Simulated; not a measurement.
# Charge state +3 of Al_i (6-fold void) in AlGaN2 (P3m1)

One charge state (+3) of a self-interstitial in AlGaN2 (P3m1), run in a cell of 72 host atoms with 1 Al put in.

Method: plane-wave PAW DFT, PBEsol; relaxation and single points of a defect supercell at fixed charge in a uniform background.

### 1. The structure

The cell holds 73 atoms: 19 Al, 18 Ga and 36 N. Cell: a = 9.440 Å, b = 9.440 Å, c = 10.193 Å, α = 90.0°, β = 90.0°, γ = 120.0°. It derives from AlGaN2 (space group P3m1). Nearest the centre at fractional (0.209, 0.271, 0.152): Al73 at 0.00 Å, N3 at 1.86 Å, N11 at 1.86 Å, Al37 at 1.86 Å, Ga2 at 1.86 Å, Ga10 at 1.86 Å, N36 at 1.93 Å, N51 at 2.80 Å. The cell carries charge +3.

As a file:

```xyz
73
Lattice="9.4401 0.0000 0.0000 -4.7200 8.1753 0.0000 0.0000 0.0000 10.1926" Properties=species:S:1:pos:R:3 pbc="T T T"
Al    0.0000    0.0000    5.0939
Ga    1.5733    0.9084    2.5339
N     1.5733    0.9084    0.5736
N     0.0000    0.0000    3.1959
Al    0.0000    0.0000   10.1902
Ga    1.5733    0.9084    7.6302
N     1.5733    0.9084    5.6700
N     0.0000    0.0000    8.2923
Al   -1.5733    2.7251    5.0939
Ga    0.0000    3.6335    2.5339
N     0.0000    3.6335    0.5736
N    -1.5733    2.7251    3.1959
Al   -1.5733    2.7251   10.1902
Ga    0.0000    3.6335    7.6302
N     0.0000    3.6335    5.6700
N    -1.5733    2.7251    8.2923
Al   -3.1467    5.4502    5.0939
Ga   -1.5733    6.3586    2.5339
N    -1.5733    6.3586    0.5736
N    -3.1467    5.4502    3.1959
Al   -3.1467    5.4502   10.1902
Ga   -1.5733    6.3586    7.6302
N    -1.5733    6.3586    5.6700
N    -3.1467    5.4502    8.2923
Al    3.1467    0.0000    5.0939
Ga    4.7200    0.9084    2.5339
N     4.7200    0.9084    0.5736
N     3.1467    0.0000    3.1959
Al    3.1467    0.0000   10.1902
Ga    4.7200    0.9084    7.6302
N     4.7200    0.9084    5.6700
N     3.1467    0.0000    8.2923
Al    1.5733    2.7251    5.0939
Ga    3.1467    3.6335    2.5339
N     3.1467    3.6335    0.5736
N     1.5733    2.7251    3.1959
Al    1.5733    2.7251   10.1902
Ga    3.1467    3.6335    7.6302
N     3.1467    3.6335    5.6700
N     1.5733    2.7251    8.2923
Al    0.0000    5.4502    5.0939
Ga    1.5733    6.3586    2.5339
N     1.5733    6.3586    0.5736
N     0.0000    5.4502    3.1959
Al    0.0000    5.4502   10.1902
Ga    1.5733    6.3586    7.6302
N     1.5733    6.3586    5.6700
N     0.0000    5.4502    8.2923
Al    6.2934    0.0000    5.0939
Ga    7.8667    0.9084    2.5339
N     7.8667    0.9084    0.5736
N     6.2934    0.0000    3.1959
Al    6.2934    0.0000   10.1902
Ga    7.8667    0.9084    7.6302
N     7.8667    0.9084    5.6700
N     6.2934    0.0000    8.2923
Al    4.7200    2.7251    5.0939
Ga    6.2934    3.6335    2.5339
N     6.2934    3.6335    0.5736
N     4.7200    2.7251    3.1959
Al    4.7200    2.7251   10.1902
Ga    6.2934    3.6335    7.6302
N     6.2934    3.6335    5.6700
N     4.7200    2.7251    8.2923
Al    3.1467    5.4502    5.0939
Ga    4.7200    6.3586    2.5339
N     4.7200    6.3586    0.5736
N     3.1467    5.4502    3.1959
Al    3.1467    5.4502   10.1902
Ga    4.7200    6.3586    7.6302
N     4.7200    6.3586    5.6700
N     3.1467    5.4502    8.2923
Al    0.6945    2.2177    1.5518
```

Known beforehand: the electronic dielectric constant, (5.11, 5.11, 5.28), and the static one, (9.11, 9.11, 10.27), from a response run on this crystal (DFPT, PBEsol) at that run's own cell.

The cell's shortest repeat is 9.4 Å.

### 2. Relaxing the atoms, PBEsol

Each atom starts 0.05 Å or so off its site in a random direction: a symmetric start keeps its symmetry, and would miss off-centre moves and Jahn–Teller distortions. Forces are taken at one point at (¼, ¼, ¼). The cell holds 3 electrons fewer than the neutral one, with a uniform background that keeps it neutral on the whole.

qp3.relax/input.yaml reads:

```yaml
crystal:
  lattice:
    - [9.44005648, 0.0, 0.0]
    - [-4.72002824, 8.17532872, 0.0]
    - [0.0, 0.0, 10.19263602]
  atoms:
    - { symbol: Al, position: [0.0, 0.0, 0.49976451] }
    - { symbol: Ga, position: [0.22222222, 0.11111111, 0.24860215] }
    - { symbol: "N", position: [0.22222222, 0.11111111, 0.05627952] }
    - { symbol: "N", position: [0.0, 0.0, 0.31355382] }
    - { symbol: Al, position: [0.0, 0.0, 0.99976451] }
    - { symbol: Ga, position: [0.22222222, 0.11111111, 0.74860215] }
    - { symbol: "N", position: [0.22222222, 0.11111111, 0.55627952] }
    - { symbol: "N", position: [0.0, 0.0, 0.81355382] }
    - { symbol: Al, position: [0.0, 0.33333333, 0.49976451] }
    - { symbol: Ga, position: [0.22222222, 0.44444444, 0.24860215] }
    - { symbol: "N", position: [0.22222222, 0.44444444, 0.05627952] }
    - { symbol: "N", position: [0.0, 0.33333333, 0.31355382] }
    - { symbol: Al, position: [0.0, 0.33333333, 0.99976451] }
    - { symbol: Ga, position: [0.22222222, 0.44444444, 0.74860215] }
    - { symbol: "N", position: [0.22222222, 0.44444444, 0.55627952] }
    - { symbol: "N", position: [0.0, 0.33333333, 0.81355382] }
    - { symbol: Al, position: [0.0, 0.66666667, 0.49976451] }
    - { symbol: Ga, position: [0.22222222, 0.77777778, 0.24860215] }
    - { symbol: "N", position: [0.22222222, 0.77777778, 0.05627952] }
    - { symbol: "N", position: [0.0, 0.66666667, 0.31355382] }
    - { symbol: Al, position: [0.0, 0.66666667, 0.99976451] }
    - { symbol: Ga, position: [0.22222222, 0.77777778, 0.74860215] }
    - { symbol: "N", position: [0.22222222, 0.77777778, 0.55627952] }
    - { symbol: "N", position: [0.0, 0.66666667, 0.81355382] }
    - { symbol: Al, position: [0.33333333, 0.0, 0.49976451] }
    - { symbol: Ga, position: [0.55555556, 0.11111111, 0.24860215] }
    - { symbol: "N", position: [0.55555556, 0.11111111, 0.05627952] }
    - { symbol: "N", position: [0.33333333, 0.0, 0.31355382] }
    - { symbol: Al, position: [0.33333333, 0.0, 0.99976451] }
    - { symbol: Ga, position: [0.55555556, 0.11111111, 0.74860215] }
    - { symbol: "N", position: [0.55555556, 0.11111111, 0.55627952] }
    - { symbol: "N", position: [0.33333333, 0.0, 0.81355382] }
    - { symbol: Al, position: [0.33333333, 0.33333333, 0.49976451] }
    - { symbol: Ga, position: [0.55555556, 0.44444444, 0.24860215] }
    - { symbol: "N", position: [0.55555556, 0.44444444, 0.05627952] }
    - { symbol: "N", position: [0.33333333, 0.33333333, 0.31355382] }
    - { symbol: Al, position: [0.33333333, 0.33333333, 0.99976451] }
    - { symbol: Ga, position: [0.55555556, 0.44444444, 0.74860215] }
    - { symbol: "N", position: [0.55555556, 0.44444444, 0.55627952] }
    - { symbol: "N", position: [0.33333333, 0.33333333, 0.81355382] }
    - { symbol: Al, position: [0.33333333, 0.66666667, 0.49976451] }
    - { symbol: Ga, position: [0.55555556, 0.77777778, 0.24860215] }
    - { symbol: "N", position: [0.55555556, 0.77777778, 0.05627952] }
    - { symbol: "N", position: [0.33333333, 0.66666667, 0.31355382] }
    - { symbol: Al, position: [0.33333333, 0.66666667, 0.99976451] }
    - { symbol: Ga, position: [0.55555556, 0.77777778, 0.74860215] }
    - { symbol: "N", position: [0.55555556, 0.77777778, 0.55627952] }
    - { symbol: "N", position: [0.33333333, 0.66666667, 0.81355382] }
    - { symbol: Al, position: [0.66666667, 0.0, 0.49976451] }
    - { symbol: Ga, position: [0.88888889, 0.11111111, 0.24860215] }
    - { symbol: "N", position: [0.88888889, 0.11111111, 0.05627952] }
    - { symbol: "N", position: [0.66666667, 0.0, 0.31355382] }
    - { symbol: Al, position: [0.66666667, 0.0, 0.99976451] }
    - { symbol: Ga, position: [0.88888889, 0.11111111, 0.74860215] }
    - { symbol: "N", position: [0.88888889, 0.11111111, 0.55627952] }
    - { symbol: "N", position: [0.66666667, 0.0, 0.81355382] }
    - { symbol: Al, position: [0.66666667, 0.33333333, 0.49976451] }
    - { symbol: Ga, position: [0.88888889, 0.44444444, 0.24860215] }
    - { symbol: "N", position: [0.88888889, 0.44444444, 0.05627952] }
    - { symbol: "N", position: [0.66666667, 0.33333333, 0.31355382] }
    - { symbol: Al, position: [0.66666667, 0.33333333, 0.99976451] }
    - { symbol: Ga, position: [0.88888889, 0.44444444, 0.74860215] }
    - { symbol: "N", position: [0.88888889, 0.44444444, 0.55627952] }
    - { symbol: "N", position: [0.66666667, 0.33333333, 0.81355382] }
    - { symbol: Al, position: [0.66666667, 0.66666667, 0.49976451] }
    - { symbol: Ga, position: [0.88888889, 0.77777778, 0.24860215] }
    - { symbol: "N", position: [0.88888889, 0.77777778, 0.05627952] }
    - { symbol: "N", position: [0.66666667, 0.66666667, 0.31355382] }
    - { symbol: Al, position: [0.66666667, 0.66666667, 0.99976451] }
    - { symbol: Ga, position: [0.88888889, 0.77777778, 0.74860215] }
    - { symbol: "N", position: [0.88888889, 0.77777778, 0.55627952] }
    - { symbol: "N", position: [0.66666667, 0.66666667, 0.81355382] }
    - { symbol: Al, position: [0.209209, 0.271271, 0.152244] }
  host:
    repeats: [3, 3, 2]
    atoms:
      - { symbol: Al, position: [0.0, 0.0, 0.99952902] }
      - { symbol: Ga, position: [0.66666667, 0.33333333, 0.4972043] }
      - { symbol: "N", position: [0.66666667, 0.33333333, 0.11255905] }
      - { symbol: "N", position: [0.0, 0.0, 0.62710764] }
total_charge: 3
basis:
  ecutwfc: 420
  xc_grid: 2
hamiltonian:
  xc: pbesol
kpoints:
  mp_grid: { grid: [1, 1, 1], shift: [0.25, 0.25, 0.25] }
scf:
  occupations: { method: fixed }
  max_iter: 80
output:
  forces: true
  charged_corrections:
    epsilon: [5.11, 5.11, 5.28]
    static_epsilon: [9.11, 9.11, 10.27]
    defect_position: [0.209209, 0.271271, 0.152244]
relax:
  f_tol: 0.02
  max_steps: 80
  random_displacement: { amplitude: 0.05, seed: 3786 }
checkpoint:
  write: "../qp3.relax.run"
  compress: false
  write_wavefunctions: true
  write_every: 100000
```

Started as:

```console
$ dft run input.yaml --threads 4 --pin off --max-ram 7536MiB --backend cpu --events-out ev --progress --plain --runs-dir out
```

Numbers of over 12 decimals in the logs are rounded to 6 here.

Log:

```text
[... repeated set-up lines and file paths are left out, and long positions are rounded to six places ...]
Engine: dft, aarch64-unknown-linux-gnu
Pseudopotentials: kind: paw
Pseudopotential: Al, paw, valence charge 3, recommended cutoff 420 eV (normal), Al.paw
Pseudopotential: Ga, paw, valence charge 13, recommended cutoff 420 eV (normal), Ga.paw
Pseudopotential: N, paw, valence charge 5, recommended cutoff 420 eV (normal), N.paw
Functional definition: PBEsol
  exchange = pbesol_x
  correlation = pbesol_c
Crystal: 73 atoms, lattice volume = 786.622 Å³
Basis set: ecut = 420 eV, 15335 PW (Γ), exchange–correlation on 128×128×144 points (8 copies of the dense FFT grid, shifted against one another)
Bands: 307, of which v1, the nominal top of the filled ones, is band 234 counted from 1 (233 counted from 0)
Symmetry: 1 space group operations
k-points: 1
Non-local potential: Al, projectors of the file, l = 0: 2, l = 1: 2, l = 2: 1
Non-local potential: Ga, projectors of the file, l = 0: 2, l = 1: 2, l = 2: 3, l = 3: 1
Non-local potential: N, projectors of the file, l = 0: 2, l = 1: 2, l = 2: 1
PAW form: soft (Blöchl's): semilocal exchange-correlation on the pseudo side does not see the compensation charge
PAW frozen core: Al, regenerated for the run's functional, and the local potential with it (the file was generated under x = pbe(κ = 0.804, μ = 0.219515), c = pbe(β = 0.066725))
PAW frozen core: Ga, regenerated for the run's functional, and the local potential with it (the file was generated under x = pbe(κ = 0.804, μ = 0.219515), c = pbe(β = 0.066725))
PAW frozen core: N, regenerated for the run's functional, and the local potential with it (the file was generated under x = pbe(κ = 0.804, μ = 0.219515), c = pbe(β = 0.066725))
PAW one-centre angular grid: Al, 110 points (default); XC on 64 Gauss nodes
PAW one-centre angular grid: Ga, 590 points (default); XC on 64 Gauss nodes
PAW one-centre angular grid: N, 110 points (default); XC on 64 Gauss nodes
Initial density: superposition of atomic densities (neutral atoms scaled as one to the charged cell's electrons: chi_scale 0, normalization atom), corrected by the library's trained network
Initial wavefunctions: pseudopotential atomic-orbital guess
Functional: x = pbesol(κ = 0.804, μ = 0.123457), c = pbesol(β = 0.046)
SCF iter   1: F=—  HF=-91061.239663 eV  |F-HF|=—  |Δ(HF+E_count)|=         —  Δρ=2.21e-2  dr2=6.15e0  ethr=1.77e-3  ⟨swp⟩=5.0  Hψ=1018  notcnv=0  defer=71
preconditioner: auto → Resta (q_TF=auto, 2.502 Å⁻¹)  ε∞=4.2  [insulator: Δε(μ)=2.541 eV  Ē_g=15.979 eV  n_scr=212 (ndim 8)  ℏωp=28.6 eV  f_vac=0.000  ε∞_Penn≈4.2]
SCF iter   2: F=—  HF=-91059.497677 eV  |F-HF|=—  |Δ(HF+E_count)|=    1.74e0  Δρ=7.38e-3  dr2=1.01e0  ethr=1.31e-3  ⟨swp⟩=4.0  Hψ=553  notcnv=0  defer=71
SCF iter   3: F=—  HF=-91059.121503 eV  |F-HF|=—  |Δ(HF+E_count)|=   3.76e-1  Δρ=3.86e-3  dr2=1.73e-1  ethr=2.15e-4  ⟨swp⟩=3.0  Hψ=476  notcnv=0  defer=71
SCF iter   4: F=—  HF=-91059.062909 eV  |F-HF|=—  |Δ(HF+E_count)|=   5.86e-2  Δρ=1.50e-3  dr2=2.01e-2  ethr=3.69e-5  ⟨swp⟩=3.0  Hψ=550  notcnv=0  defer=71
SCF iter   5: F=—  HF=-91059.062225 eV  |F-HF|=—  |Δ(HF+E_count)|=   6.85e-4  Δρ=6.41e-4  dr2=3.03e-3  ethr=4.30e-6  ⟨swp⟩=3.0  Hψ=475  notcnv=0  defer=71
SCF iter   6: F=—  HF=-91059.060844 eV  |F-HF|=—  |Δ(HF+E_count)|=   1.38e-3  Δρ=2.20e-4  dr2=4.85e-4  ethr=6.47e-7  ⟨swp⟩=2.0  Hψ=474  notcnv=0  defer=71
SCF iter   7: F=—  HF=-91059.060742 eV  |F-HF|=—  |Δ(HF+E_count)|=   1.03e-4  Δρ=6.63e-5  dr2=4.48e-5  ethr=1.04e-7  ⟨swp⟩=2.0  Hψ=472  notcnv=0  defer=71
SCF iter   8: F=—  HF=-91059.060746 eV  |F-HF|=—  |Δ(HF+E_count)|=   4.36e-6  Δρ=4.57e-5  dr2=1.76e-5  ethr=2.14e-9  ⟨swp⟩=4.0  Hψ=1012  notcnv=0
SCF iter   9: F=-91059.060743 eV  HF=-91059.060743 eV  |F-HF|=9.08e-7  |Δ(HF+E_count)|=   2.63e-6  Δρ=1.20e-5  dr2=1.20e-6  ethr=2.14e-9  ⟨swp⟩=4.0  Hψ=910  notcnv=0
SCF 1 converged in 9 iterations: F = -91059.060743 eV  dr2 = 1.20e-6
  greatest PAW one-centre occupation: 0.996 electrons in one spin orbital (limit 2), on the Ga atom at site 1 (counted from 0), in its partial waves of l = 2
relax step   1: F+E_penalty+E_count = -91059.06074259 eV  Δ(F+E_penalty+E_count) = +0.000e0 eV  max|allowed force component| = 1.331e1 eV/Å  Δτ_max = 0.0000 Å  (9 SCF iters, dr2 threshold 1.00e-5 eV, accepted)
[... the SCF cycles and remarks between the steps are left out from here to the last step ...]
relax step   2: F+E_penalty+E_count = -91067.00019434 eV  Δ(F+E_penalty+E_count) = -7.939e0 eV  max|allowed force component| = 5.282e0 eV/Å  Δτ_max = 0.1964 Å  (7 SCF iters, dr2 threshold 1.00e-4 eV, accepted)
relax step   3: F+E_penalty+E_count = -91070.34802790 eV  Δ(F+E_penalty+E_count) = -3.348e0 eV  max|allowed force component| = 1.978e0 eV/Å  Δτ_max = 0.1970 Å  (7 SCF iters, dr2 threshold 1.00e-4 eV, accepted)
relax step   4: F+E_penalty+E_count = -91070.85750240 eV  Δ(F+E_penalty+E_count) = -5.095e-1 eV  max|allowed force component| = 9.880e-1 eV/Å  Δτ_max = 0.2000 Å  (5 SCF iters, dr2 threshold 1.00e-4 eV, accepted)
relax step   5: F+E_penalty+E_count = -91071.05929357 eV  Δ(F+E_penalty+E_count) = -2.018e-1 eV  max|allowed force component| = 1.724e-1 eV/Å  Δτ_max = 0.2000 Å  (5 SCF iters, dr2 threshold 1.00e-4 eV, accepted)
relax step   6: F+E_penalty+E_count = -91071.07721748 eV  Δ(F+E_penalty+E_count) = -1.792e-2 eV  max|allowed force component| = 3.934e-2 eV/Å  Δτ_max = 0.0636 Å  (6 SCF iters, dr2 threshold 1.86e-6 eV, accepted)
relax step   7: F+E_penalty+E_count = -91071.06984554 eV  Δ(F+E_penalty+E_count) = +7.372e-3 eV  max|allowed force component| = 1.951e-1 eV/Å  Δτ_max = 0.0237 Å  (7 SCF iters, rejected (line search))
relax step   8: F+E_penalty+E_count = -91071.07753025 eV  Δ(F+E_penalty+E_count) = -3.128e-4 eV  max|allowed force component| = 2.515e-2 eV/Å  Δτ_max = 0.0038 Å  (7 SCF iters, accepted)
SCF iter   1: F=—  HF=-91071.077817 eV  |F-HF|=—  |Δ(HF+E_count)|=         —  Δρ=2.03e-4  dr2=2.54e-4  ethr=3.58e-7  ⟨swp⟩=4.0  Hψ=615  notcnv=0  defer=71
SCF iter   2: F=—  HF=-91071.077747 eV  |F-HF|=—  |Δ(HF+E_count)|=   7.01e-5  Δρ=9.58e-5  dr2=5.50e-5  ethr=5.42e-8  ⟨swp⟩=2.0  Hψ=517  notcnv=0  defer=69
SCF iter   3: F=—  HF=-91071.077771 eV  |F-HF|=—  |Δ(HF+E_count)|=   2.40e-5  Δρ=3.03e-5  dr2=6.94e-6  ethr=1.17e-8  ⟨swp⟩=2.0  Hψ=446  notcnv=0  defer=69
SCF iter   4: F=—  HF=-91071.077770 eV  |F-HF|=—  |Δ(HF+E_count)|=   1.38e-6  Δρ=7.83e-6  dr2=4.49e-7  ethr=1.48e-9  ⟨swp⟩=2.0  Hψ=465  notcnv=0  defer=69
SCF iter   5: F=-91071.077770 eV  HF=-91071.077770 eV  |F-HF|=1.17e-7  |Δ(HF+E_count)|=   6.33e-9  Δρ=3.56e-6  dr2=9.61e-8  ethr=2.14e-11  ⟨swp⟩=4.0  Hψ=961  notcnv=0
SCF 9 converged in 5 iterations: F = -91071.077770 eV  dr2 = 9.61e-8
relax step   9: F+E_penalty+E_count = -91071.07776968 eV  Δ(F+E_penalty+E_count) = -2.394e-4 eV  max|allowed force component| = 9.153e-3 eV/Å  Δτ_max = 0.0016 Å  (5 SCF iters, accepted)
NSCF: frozen V_eff on 1 k-points
the band table was solved once a step of the walk had ended and its energy, with any forces and stress, was formed, with the checks that follow a solve (1416 applications of the Hamiltonian). They found nothing against the state; [...]
SCF converged after 5 iterations
Free energy (F): -91071.077770 eV
Harris-Foulkes:  -91071.077770 eV  (|F-HF|=1.17e-7)
Internal energy: -91071.077770 eV  (E = F + TS)
E sigma→0 (E₀):  -91071.077770 eV
Fermi energy:    8.404423 eV
--- Per-component energies (eV) ---
  E_band       = 52.994037
  E_kinetic    = 7286.941411
  E_local      = -46065.933364  (includes V_loc(G=0)·N_el)
  E_nonlocal   = 9562.736484
  E_hartree    = 20947.590559
  E_xc         = -4127.746691
  E_vxc        = -4344.022836  (∫ρ·V_xc dr)
  E_paw        = -48214.817902  (= ΣΔE_a)
  E_vpaw       = -8281.920457  (= ΣTr[D̂ρ^β])
  E_aug_tail   = 0.002010  (compensation charges beyond the density's cutoff)
  E_ewald      = -30476.759078
  E_core_change = 16.908800  (= ΣΔE_core)
  E_smearing   = -0.000000  (= −TS)
  E_closure    = 0.000000  (closes the sum)
  E_deformation_potential = 53.799521  (in the stress; not in F)
  Σ components = -91071.077770   (vs F -91071.077770, Δ=0.00e0)
--- Forces (eV/Å), atoms counted from 1 ---
  atom   1  Al    -0.00161989    -0.00177884    -0.00540115
  atom   2  Ga    -0.00045377    -0.00077755    -0.00157694
  atom   3  N      0.00555768     0.00016139    -0.00206913
  [... 1 atom left out ...]
  atom   5  Al    -0.00147251    -0.00059073     0.00644917
  [... 4 atoms left out ...]
  atom  10  Ga    -0.00176627     0.00316084    -0.00061825
  atom  11  N      0.00397318    -0.00313163    -0.00339388
  [... 1 atom left out ...]
  atom  13  Al    -0.00215432     0.00084866     0.00623874
  [... 22 atoms left out ...]
  atom  36  N      0.00051449     0.00081705     0.00122182
  atom  37  Al    -0.00555655    -0.00051624     0.00341276
  [... 13 atoms left out ...]
  atom  51  N      0.00258384     0.00023397    -0.00289143
  [... 21 atoms left out ...]
  atom  73  Al    -0.00256855    -0.00042338    -0.00513871
  max |Σ_I F_I| component: 7.19e-5 eV/Å
--- Charged-cell corrections in eV (Makov–Payne, q = +3.000 e, ε = [9.110, 9.110, 10.270]) ---
  F (periodic)     = -91071.077770  (uncorrected; the corrections below are reported, never added to it)
  E_corr1          = +2.112095  (monopole, q²α_M/2ε̄L, of the cell on which ε is isotropic)
  F Makov-Payne    = -91068.965675  (F + E_corr1; no measured alignment; for a localised charge, not one spread in a band: unchecked)
  no potential alignment in this run, which stands beside a crystal: run the host's input off dft write-host-input, and read the two finished runs by dft place-levels (neither reads a slab, a wire or a sheet, whose cell leaves a vacuum)
--- Band table (eV) ---
  k-point 0: bands = ["-7.3210", "-7.0400", "-6.8313", "-6.7104", [... 299 left out ...] "17.7901", "17.8302", "17.9021", "17.9799"]
--- Relaxed structure (9 steps of the walk, 8 accepted, 0 SCFs on fresh bases) ---
  F+E_penalty+E_count = -91071.07776968 eV   max|allowed force component| = 9.153e-3 eV/Å
  atoms:
    - { symbol: Al, position: [0.001383, -0.000403, 0.500662] }
    - { symbol: Ga, position: [0.235783, 0.099594, 0.270691] }
    - { symbol: N, position: [0.217656, 0.117621, 0.061378] }
    [... 1 atom left out ...]
    - { symbol: Al, position: [-0.006334, -0.015820, 0.986103] }
    [... 4 atoms left out ...]
    - { symbol: Ga, position: [0.235348, 0.468619, 0.270192] }
    - { symbol: N, position: [0.217373, 0.431111, 0.061553] }
    [... 1 atom left out ...]
    - { symbol: Al, position: [-0.005981, 0.341237, 0.986410] }
    [... 22 atoms left out ...]
    - { symbol: N, position: [0.328547, 0.330634, 0.307505] }
    - { symbol: Al, position: [0.351097, 0.341606, 0.986127] }
    [... 13 atoms left out ...]
    - { symbol: N, position: [0.904136, 0.117842, 0.061508] }
    [... 21 atoms left out ...]
    - { symbol: Al, position: [0.113240, 0.221940, 0.145763] }
```

Wall time 86 s (4 threads of Arm Neoverse V2, shared host); peak memory 1.6 GiB; 5.4 min of CPU time.

The steps of the relaxation:

| step | energy less that of the first step (eV) | largest force component (eV/Å) |
| --- | --- | --- |
| 1 | 0.0000 | 13.3075 |
| 2 | -7.9395 | 5.2818 |
| 3 | -11.2873 | 1.9781 |
| 4 | -11.7968 | 0.9880 |
| 5 | -11.9986 | 0.1724 |
| 6 | -12.0165 | 0.0393 |
| 7 | -12.0091 | 0.1951 |
| 8 | -12.0168 | 0.0251 |
| 9 | -12.0170 | 0.0092 |

Relaxation step 7 was tried and not accepted.

The atoms that moved most (Å, from the sites as typed, ahead of the random displacement, the mean shift of all atoms taken out):

| atom | dx | dy | dz | length |
| --- | --- | --- | --- | --- |
| Al73 | -0.678 | -0.400 | -0.064 | 0.790 |
| Ga2 | 0.177 | -0.091 | 0.227 | 0.302 |
| Ga10 | 0.004 | 0.201 | 0.222 | 0.299 |
| Ga50 | -0.163 | -0.088 | 0.223 | 0.289 |
| Al37 | 0.123 | 0.071 | -0.137 | 0.198 |
| Al5 | 0.010 | -0.126 | -0.138 | 0.187 |
| Al13 | -0.099 | 0.068 | -0.134 | 0.180 |
| N44 | 0.010 | 0.123 | 0.066 | 0.140 |

The largest force component ends at 0.0092 eV/Å, within the tolerance of 0.02 eV/Å. The energy fell by 12.02 eV, counted from the randomly displaced start.

Neighbours of Al73 at the end:

| atom | distance (Å) |
| --- | --- |
| N3 | 1.911 |
| N51 | 1.913 |
| N11 | 1.913 |
| Ga2 | 2.373 |
| Ga10 | 2.382 |
| Ga50 | 2.382 |
| N4 | 2.410 |
| N36 | 2.412 |
| N12 | 2.431 |

(Part 1 of 2 ends here.)

[Logs are printed without paths, hosts, clocks, repeated set-up lines and the standing remarks that a program may print on its own settings, such as how far it seeks lower states.]

[Hosts, paths, dates, database ids (printed as entryN), source tags and the programs' standing remarks are cut or masked in the printed files.]

[A defect's name tells the site on which it was built; relaxed atoms can leave that site.]

[For some hosts the program warned that the k-mesh of the response run may be too coarse for force constants and the static dielectric constant; such warnings are not shown here.]
